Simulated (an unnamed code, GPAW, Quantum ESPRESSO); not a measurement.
# Bands by layer and vacuum level of monolayer T-SnSe2, part 8 of 9

Wanted: the bands by layer, the work function or ionisation potential, and valence spectra of monolayer T-SnSe2. Spin–orbit coupling is left out of the bands unless a step names it.

unnamed code, Quantum ESPRESSO 7.5 and GPAW 26.7.0; DFT, PBE, plane-wave PAW, default files, scalar-relativistic (the session's first sound run).

So far. Step 4 (Bands by layer): The largest force component on a free atom is 0.085 eV/Å. The relaxation held a dispersion term that this run leaves out, so the two needn't agree; the term doesn't enter the levels.

**10. GPAW with atomic orbitals**

This step: DFT, PBE, PAW datasets of GPAW, numerical atomic orbitals (LCAO), scalar-relativistic (GPAW 26.7.0).

An atomic-orbital basis pays off in large cells; this run shows what it costs in accuracy.

run.py reads:

```python
import json
import numpy as np
from ase import Atoms
from ase.parallel import paropen
from gpaw import GPAW, PW, FermiDirac, Mixer, MixerDif, setup_paths

atoms = Atoms(['Se', 'Sn', 'Se'],
              cell=[[3.828682, 0.0, -0.0], [-1.914341, 3.315736, 0.0], [-0.0, 0.0, 18.055728]],
              scaled_positions=[[0.333333, 0.666667, 0.588549], [0.0, -0.0, 0.5], [0.666667, 0.333333, 0.411451]],
              pbc=(True, True, True))
params = dict(mode='lcao',
              xc='PBE',
              kpts={'size': (12, 12, 1), 'gamma': True},
              occupations=FermiDirac(0.02),
              nbands=-8,
              maxiter=200,
              txt='gs.txt',
              basis='dzp',
              h=0.2,
              mixer=Mixer(0.05, 8, 80))
atoms.calc = calc = GPAW(**params)
atoms.get_potential_energy()
ef = calc.get_fermi_level()
nk, ns = len(calc.get_ibz_k_points()), calc.get_number_of_spins()
out = dict(free=atoms.get_potential_energy(force_consistent=True), ef=ef, nel=calc.get_number_of_electrons(), cell=atoms.cell[:], frac=atoms.get_scaled_positions(wrap=False),
           eig=[[calc.get_eigenvalues(k, s) for k in range(nk)] for s in range(ns)], forces=atoms.get_forces(apply_constraint=False))
out['v'] = calc.get_electrostatic_potential().mean(axis=(0, 1))
out['site_potential'] = calc.get_atomic_electrostatic_potentials()
dos = calc.dos(shift_fermi_level=False)
e = ef + np.arange(-30, 12, 0.05)
out['e'], out['dos'] = e - ef, dos.raw_dos(e, width=0.12)
kpts = [[0.333333, 0.333333, 0.0], [0.316667, 0.316667, 0.0], [0.3, 0.3, 0.0], [0.283333, 0.283333, 0.0], ..., [0.35, 0.3, 0.0]]  # list cut here
bands = calc.fixed_density(kpts=kpts, symmetry='off', txt='bands.txt')
out['band_e'] = [[bands.get_eigenvalues(k, s) for k in range(len(kpts))] for s in range(ns)]
bands.write('bands.gpw', mode='all')
with paropen('out.json', 'w') as f:
    json.dump(out, f, default=lambda a: a.tolist())
```

The run is started by

```console
$ OMP_NUM_THREADS=1 mpirun -n 8 gpaw python run.py > run.log
```

Numbers of over 12 decimals in the logs are rounded to 6 here.

Output:

```text
__  _  _
 | _ |_)|_||  |
 |__||  | ||/\| - 26.7.0

units:  Angstrom and eV
cores:  8
OpenMP: True

Versions:

Paths:

Git-hashes:

OMP_NUM_THREADS: 1

Environment variables:
  GPAW_CPUPY:          False
  GPAW_DEBUG:          False
  GPAW_MPI_BACKEND:    cgpaw
  GPAW_MPI_OPTIONS:    None
  GPAW_NO_C_EXTENSION: False
  GPAW_NO_GPU_MPI:     False
  GPAW_TRACE:          False
  GPAW_USE_GPUS:       False

Input parameters:
  mode=LCAO(),
  basis={'default': 'dzp'},
  h=0.2,
  kpts=MonkhorstPack(size=(12, 12, 1), gamma=True),
  maxiter=200,
  mixer=Pulay(name='pulay', nmaxold=8, beta=0.05, weight=80, sigma=0.015, g_ss=None),
  nbands=-8,
  occupations=Occupations(name='fermi-dirac', width=0.02, fixmagmom=False),
  xc=XC(name='PBE')

         Se

       Sn
             Se

Atoms  # Å, Bohr magnetons
|   | symbol |         x |        y |         z |    initial magnetic moments |
|---|--------|-----------|----------|-----------|-----------------------------|
| 0 |     Se | -0.000002 | 2.210492 | 10.626681 | ( 0.0000,  0.0000,  0.0000) |
| 1 |     Sn |  0.000000 | 0.000000 |  9.027864 | ( 0.0000,  0.0000,  0.0000) |
| 2 |     Se |  1.914343 | 1.105244 |  7.429047 | ( 0.0000,  0.0000,  0.0000) |

Unit cell  # Å
| periodic |         x |        y |         z |   lengths |     angles |
|----------|-----------|----------|-----------|-----------|------------|
|      yes |  3.828682 | 0.000000 | -0.000000 |  3.828682 |  90.000000 |
|      yes | -1.914341 | 3.315736 |  0.000000 |  3.828682 |  90.000000 |
|      yes | -0.000000 | 0.000000 | 18.055728 | 18.055728 | 119.999999 |

Number of symmetries: 2
Symmetry operations  # r_c * U_cc + t_c -> r_c
|   | kind |            matrix            |
|---|------|------------------------------|
| 0 |  E   |  1, 0, 0,  0, 1, 0,  0, 0, 1 |
| 1 |  i   | -1, 0, 0,  0,-1, 0,  0, 0,-1 |

BZ-sampling:
  Number of BZ points: 144
  Number of IBZ points: 74

  Monkhorst-Pack size: [12, 12, 1]
  Monkhorst-Pack shift: [0.041667, 0.041667, 0.0]

K-points  # in reciprocal-cell coordinates
|     |                                coordinates |     weight |
|-----|--------------------------------------------|------------|
|   0 | ( -0.00000000,  -0.00000000,   0.00000000) | 0.00694444 |
|   1 | ( -0.00000000,   0.08333333,   0.00000000) | 0.01388889 |
|   2 | ( -0.00000000,   0.16666667,   0.00000000) | 0.01388889 |
|   3 | ( -0.00000000,   0.25000000,   0.00000000) | 0.01388889 |
|   4 | ( -0.00000000,   0.33333333,   0.00000000) | 0.01388889 |
|   5 | ( -0.00000000,   0.41666667,   0.00000000) | 0.01388889 |
|   6 | ( -0.00000000,   0.50000000,   0.00000000) | 0.00694444 |
|   7 | (  0.08333333,  -0.41666667,   0.00000000) | 0.01388889 |
|   8 | (  0.08333333,  -0.33333333,   0.00000000) | 0.01388889 |
|   9 | (  0.08333333,  -0.25000000,   0.00000000) | 0.01388889 |
| ... |                                            |            |
|  73 | (  0.50000000,   0.50000000,   0.00000000) | 0.00694444 |

basis functions: 49
Spin-components: 1 (collinear spins)
Bands:           21
Projectors:      16
Spin-degeneracy: 2
Datatype:        <class 'complex'>

  Storage: CPU
  Wave functions: 1_218_336 bytes (152_292 per core)

Parallelization:
  kpt:    8
  domain: 1
  band:   1

Density:
  Valence electrons: 26.0
  Components: 1
  Grid points: [16 16 92]
  Charge: 0.0  # |e|

Potential:
  Grid points: [16 16 92]

species:
  Se:
    name:    Selenium
    Z:       34.0
    valence: 6
    core:    28
    charge:  0.0  # [|e|]
    file:    Se.PBE.gz
    compensation charges:
      type: gauss
      rc: 0.27  # [Å]
      lmax: 2
    cutoffs:
      filter: 1.77  # [Å]
      core: 2.67  # [Å]
    projectors
    | kind |    occ | energy [eV] | rcut [Å] |
    |------|--------|-------------|----------|
    |   4s |  2.000 |     -17.277 |    0.847 |
    |   4p |  4.000 |      -6.512 |    1.005 |
    |    s |        |       9.935 |    0.847 |
    |    p |        |      20.699 |    1.005 |
    |    d |        |       0.000 |    0.847 |

    LCAO basis set for Se:
      Name: dzp
      File: Se.dzp.basis.gz
      Number of radial functions: 5
      Number of spherical harmonics: 13
        l=0, rc=5.7344 Bohr: 4s-sz confined orbital
        l=1, rc=7.2656 Bohr: 4p-sz confined orbital
        l=0, rc=3.1875 Bohr: 4s-dz split-valence wave
        l=1, rc=4.2188 Bohr: 4p-dz split-valence wave
        l=2, rc=7.2656 Bohr: d-type Gaussian polarization
      Number of RI-basis functions 0

  Sn:
    name:    Tin
    Z:       50.0
    valence: 14
    core:    36
    charge:  0.0  # [|e|]
    file:    Sn.PBE.gz
    compensation charges:
      type: gauss
      rc: 0.38  # [Å]
      lmax: 2
    cutoffs:
      filter: 2.23  # [Å]
      core: 2.35  # [Å]
    projectors
    | kind |    occ | energy [eV] | rcut [Å] |
    |------|--------|-------------|----------|
    |   5s |  2.000 |     -10.538 |    1.201 |
    |   5p |  2.000 |      -3.696 |    1.270 |
    |   4d | 10.000 |     -25.845 |    1.185 |
    |    s |        |      16.674 |    1.201 |
    |    p |        |      23.515 |    1.270 |
    |    d |        |       1.367 |    1.185 |

    LCAO basis set for Sn:
      Name: dzp
      File: Sn.dzp.basis.gz
      Number of radial functions: 7
      Number of spherical harmonics: 23
        l=0, rc=7.1250 Bohr: 5s-sz confined orbital
        l=1, rc=9.5469 Bohr: 5p-sz confined orbital
        l=2, rc=4.0625 Bohr: 4d-sz confined orbital
        l=0, rc=4.1250 Bohr: 5s-dz split-valence wave
        l=1, rc=5.6719 Bohr: 5p-dz split-valence wave
        l=2, rc=2.5938 Bohr: 4d-dz split-valence wave
        l=2, rc=9.5469 Bohr: d-type Gaussian polarization
      Number of RI-basis functions 0

Reference energy: -300217.757568  # eV

eigensolver:
  <gpaw.new.lcao.eigensolver.LCAOEigensolver object at 0xcb5a3b9a690>
density mixing:
  Pulay-Mixer
  Linear mixing parameters: 0.05
  Old densities: 8
  Fourier metric: weight=80, sigma=0.015

occupation numbers:
  Fermi-Dirac:
    width: 0.0200  # eV

FastPoissonSolver using
    Stencil: 8*3+1=25 point O(h^6) finite-difference Laplacian
    FFT axes: [np.int64(0), np.int64(1), np.int64(2)]
    FST axes: []

xc functional:
  name: PBE with 2 nearest neighbor stencil
interpolation: tri-quintic # 5. degree polynomial

         Se

       Sn
             Se

Atoms  # Å, Bohr magnetons
|   | symbol |         x |        y |         z |    initial magnetic moments |
|---|--------|-----------|----------|-----------|-----------------------------|
| 0 |     Se | -0.000002 | 2.210492 | 10.626681 | ( 0.0000,  0.0000,  0.0000) |
| 1 |     Sn |  0.000000 | 0.000000 |  9.027864 | ( 0.0000,  0.0000,  0.0000) |
| 2 |     Se |  1.914343 | 1.105244 |  7.429047 | ( 0.0000,  0.0000,  0.0000) |

Unit cell  # Å
| periodic |         x |        y |         z |   lengths |     angles |
|----------|-----------|----------|-----------|-----------|------------|
|      yes |  3.828682 | 0.000000 | -0.000000 |  3.828682 |  90.000000 |
|      yes | -1.914341 | 3.315736 |  0.000000 |  3.828682 |  90.000000 |
|      yes | -0.000000 | 0.000000 | 18.055728 | 18.055728 | 119.999999 |

Number of symmetries: 2
Symmetry operations  # r_c * U_cc + t_c -> r_c
|   | kind |            matrix            |
|---|------|------------------------------|
| 0 |  E   |  1, 0, 0,  0, 1, 0,  0, 0, 1 |
| 1 |  i   | -1, 0, 0,  0,-1, 0,  0, 0,-1 |

BZ-sampling:
  Number of BZ points: 144
  Number of IBZ points: 74

  Monkhorst-Pack size: [12, 12, 1]
  Monkhorst-Pack shift: [0.041667, 0.041667, 0.0]

K-points  # in reciprocal-cell coordinates
|     |                                coordinates |     weight |
|-----|--------------------------------------------|------------|
|   0 | ( -0.00000000,  -0.00000000,   0.00000000) | 0.00694444 |
|   1 | ( -0.00000000,   0.08333333,   0.00000000) | 0.01388889 |
|   2 | ( -0.00000000,   0.16666667,   0.00000000) | 0.01388889 |
|   3 | ( -0.00000000,   0.25000000,   0.00000000) | 0.01388889 |
|   4 | ( -0.00000000,   0.33333333,   0.00000000) | 0.01388889 |
|   5 | ( -0.00000000,   0.41666667,   0.00000000) | 0.01388889 |
|   6 | ( -0.00000000,   0.50000000,   0.00000000) | 0.00694444 |
|   7 | (  0.08333333,  -0.41666667,   0.00000000) | 0.01388889 |
|   8 | (  0.08333333,  -0.33333333,   0.00000000) | 0.01388889 |
|   9 | (  0.08333333,  -0.25000000,   0.00000000) | 0.01388889 |
| ... |                                            |            |
|  73 | (  0.50000000,   0.50000000,   0.00000000) | 0.00694444 |

basis functions: 49
Spin-components: 1 (collinear spins)
Bands:           21
Projectors:      16
Spin-degeneracy: 2
Datatype:        <class 'complex'>

  Storage: CPU
  Wave functions: 1_218_336 bytes (152_292 per core)

Parallelization:
  kpt:    8
  domain: 1
  band:   1

Density:
  Valence electrons: 26.0
  Components: 1
  Grid points: [16 16 92]
  Charge: 0.0  # |e|

Potential:
  Grid points: [16 16 92]

species:
  Se:
    name:    Selenium
    Z:       34.0
    valence: 6
    core:    28
    charge:  0.0  # [|e|]
    file:    Se.PBE.gz
    compensation charges:
      type: gauss
      rc: 0.27  # [Å]
      lmax: 2
    cutoffs:
      filter: 1.77  # [Å]
      core: 2.67  # [Å]
    projectors
    | kind |    occ | energy [eV] | rcut [Å] |
    |------|--------|-------------|----------|
    |   4s |  2.000 |     -17.277 |    0.847 |
    |   4p |  4.000 |      -6.512 |    1.005 |
    |    s |        |       9.935 |    0.847 |
    |    p |        |      20.699 |    1.005 |
    |    d |        |       0.000 |    0.847 |

    LCAO basis set for Se:
      Name: dzp
      File: Se.dzp.basis.gz
      Number of radial functions: 5
      Number of spherical harmonics: 13
        l=0, rc=5.7344 Bohr: 4s-sz confined orbital
        l=1, rc=7.2656 Bohr: 4p-sz confined orbital
        l=0, rc=3.1875 Bohr: 4s-dz split-valence wave
        l=1, rc=4.2188 Bohr: 4p-dz split-valence wave
        l=2, rc=7.2656 Bohr: d-type Gaussian polarization
      Number of RI-basis functions 0

  Sn:
    name:    Tin
    Z:       50.0
    valence: 14
    core:    36
    charge:  0.0  # [|e|]
    file:    Sn.PBE.gz
    compensation charges:
      type: gauss
      rc: 0.38  # [Å]
      lmax: 2
    cutoffs:
      filter: 2.23  # [Å]
      core: 2.35  # [Å]
    projectors
    | kind |    occ | energy [eV] | rcut [Å] |
    |------|--------|-------------|----------|
    |   5s |  2.000 |     -10.538 |    1.201 |
    |   5p |  2.000 |      -3.696 |    1.270 |
    |   4d | 10.000 |     -25.845 |    1.185 |
    |    s |        |      16.674 |    1.201 |
    |    p |        |      23.515 |    1.270 |
    |    d |        |       1.367 |    1.185 |

    LCAO basis set for Sn:
      Name: dzp
      File: Sn.dzp.basis.gz
      Number of radial functions: 7
      Number of spherical harmonics: 23
        l=0, rc=7.1250 Bohr: 5s-sz confined orbital
        l=1, rc=9.5469 Bohr: 5p-sz confined orbital
        l=2, rc=4.0625 Bohr: 4d-sz confined orbital
        l=0, rc=4.1250 Bohr: 5s-dz split-valence wave
        l=1, rc=5.6719 Bohr: 5p-dz split-valence wave
        l=2, rc=2.5938 Bohr: 4d-dz split-valence wave
        l=2, rc=9.5469 Bohr: d-type Gaussian polarization
      Number of RI-basis functions 0

Reference energy: -300217.757568  # eV

eigensolver:
  <gpaw.new.lcao.eigensolver.LCAOEigensolver object at 0xcb5a3a56060>
density mixing:
  Pulay-Mixer
  Linear mixing parameters: 0.05
  Old densities: 8
  Fourier metric: weight=80, sigma=0.015

occupation numbers:
  Fermi-Dirac:
    width: 0.0200  # eV

FastPoissonSolver using
    Stencil: 8*3+1=25 point O(h^6) finite-difference Laplacian
    FFT axes: [np.int64(0), np.int64(1), np.int64(2)]
    FST axes: []

xc functional:
  name: PBE with 2 nearest neighbor stencil
interpolation: tri-quintic # 5. degree polynomial

convergence criteria:
- Maximum [total energy] change in last 3 cyles: 0.0005 eV / valence electron
- Maximum integral of absolute [dens]ity change: 0.0001 electrons / valence electron
- Maximum integral of absolute [eigenst]ate change: 4e-08 eV^2 / valence electron
maximum number of iterations: 200

SCF iterations
|iter     |      energy | eigst |  dens |
|---------|-------------|-------|-------|
|iter:   1|  -11.245928 |      c|       |
|iter:   2|  -11.190694 |      c| -1.34 |
|iter:   3|  -11.054063 |      c| -1.38 |
|iter:   4|  -11.042670 |      c| -1.60 |
|iter:   5|  -11.043790c|      c| -2.12 |
|iter:   6|  -11.041720c|      c| -2.37 |
|iter:   7|  -11.041800c|      c| -3.01 |
|iter:   8|  -11.041680c|      c| -3.06 |
|iter:   9|  -11.041681c|      c| -3.92 |
|iter:  10|  -11.041679c|      c| -3.94 |
|iter:  11|  -11.041679c|      c| -4.94c|

Converged in 11 steps
Energy contributions relative to reference atoms: (reference = -300217.757568)

Energy contributions:
  Kinetic:          35.457684
  Coulomb:         -32.685970
  Zero:              0.259169
  External:          0.000000
  Xc:              -14.072563
  Entropy:          -0.000000
  Spinorbit:         0.000000
  ----------------------------
  Free energy:     -11.041679
  Extrapolated:    -11.041679

dipole moment: (-6.394979, -11.076430, -0.000000)  # |e|*Ang

Fermi level: -1.717
Eigenvalues  # (at kpt = [-0.000, -0.000, 0.000])
| band index |      eig [eV] | occ [0-2] |
|------------|---------------|-----------|
|          0 |       -23.353 |     2.000 |
|        ... |               |           |
|          5 |       -15.673 |     2.000 |
|          6 |       -14.330 |     2.000 |
|          7 |        -7.786 |     2.000 |
|          8 |        -3.219 |     2.000 |
|          9 |        -2.563 |     2.000 |
|         10 |        -2.561 |     2.000 |
|         11 |        -2.240 |     2.000 |
|         12 |        -2.238 |     2.000 |
|         13 |        -0.436 |     0.000 |
|         14 |         1.181 |     0.000 |
|         15 |         2.554 |     0.000 |
|         16 |         2.556 |     0.000 |
|         17 |         7.600 |     0.000 |
|         18 |         8.258 |     0.000 |
|         19 |         8.260 |     0.000 |
|         20 |         9.308 |     0.000 |

Gap: 0.826 eV
Transition (v -> c):
  (s=0, k=22, n=12, [0.17, -0.17, 0.00]) -> (s=0, k=73, n=13, [0.50, 0.50, 0.00])
Direct/indirect transitions are different
Direct gap: 1.188 eV
Transition at: (s=0, k=73, n=12, [0.50, 0.50, 0.00])

Forces  # eV/Ang
|        x |        y |        z |
|----------|----------|----------|
|  0.00018 | -0.00010 |  0.27229 |  # Se   0
|  0.00000 |  0.00000 |  0.00000 |  # Sn   1
| -0.00018 |  0.00010 | -0.27229 |  # Se   2


Max RSS: 245.867  # MiB
```

Hardware: 8 MPI ranks of AMD EPYC 9B14 (Zen 4), shared host.

Numbers from this step:

```yaml
free_energy: -11.04 eV
fermi_energy: -1.717 eV
gap_on_the_k_mesh: 0.8264 eV
ionisation_potential_upper_face: 5.818 eV
upper_vacuum_level_less_the_lowest_empty_level_kohn_sham_affinity: 4.992 eV
ionisation_potential_lower_face: 5.818 eV
```

A(k,E), total over k along the path and E. Zero: valence-band maximum.

Ten even steps from '_' (0.02 eV⁻¹) to '@' (4.27 eV⁻¹), each cell a mean:
```
____________..--++++==******==::__::--------::::--::________
__________________::--______::----::________....____________
______________________------..______________________________
____________________________________________________________
________..::--------::______::----..________________________
--------::..________..------..____::--..____________::------
______________________________________::--::____..--..______
__________________________________________..::--::__________
__________________..::==++==------::::..____________________
__..----------++##**++%%@@@@++::....::--============::....__
**++--::::--====--==%%**--++%%@@##==--::::::::::::--++++****
______....----....++::______..::==++--..____________________
______..--..__..**..__________..::..--++++++++++==..________
____--::__..--**________________..::____..::::::--++==--____
==--::----==--____________________..::______________::--====
##**++==--::__________________________--::____________::**##
________________________________________..------------::____
____________________________________________________________
__________________..::::::::::..____________________________
____________::----::..........::::----______________________
______..::--__________________________----..________________
------::__________________________________::----------------
```
Columns: k along the path (Å⁻¹) from 0 to 2.59; rows upwards: E (eV) from -7.27 to 4.78.

[end of part 8 of 9]

[Logs are printed without paths, hosts, clocks, repeated set-up lines and the standing remarks that a program may print on its own settings, such as how far it seeks lower states.]

[Hosts, paths, dates, database ids (printed as entryN), source tags and the programs' standing remarks are cut or masked in the printed files.]

[Maps of the electrostatic potential energy from the unnamed code leave out the sawtooth potential of an applied field or a dipole correction, so their vacuum need not be flat; work functions include it.]
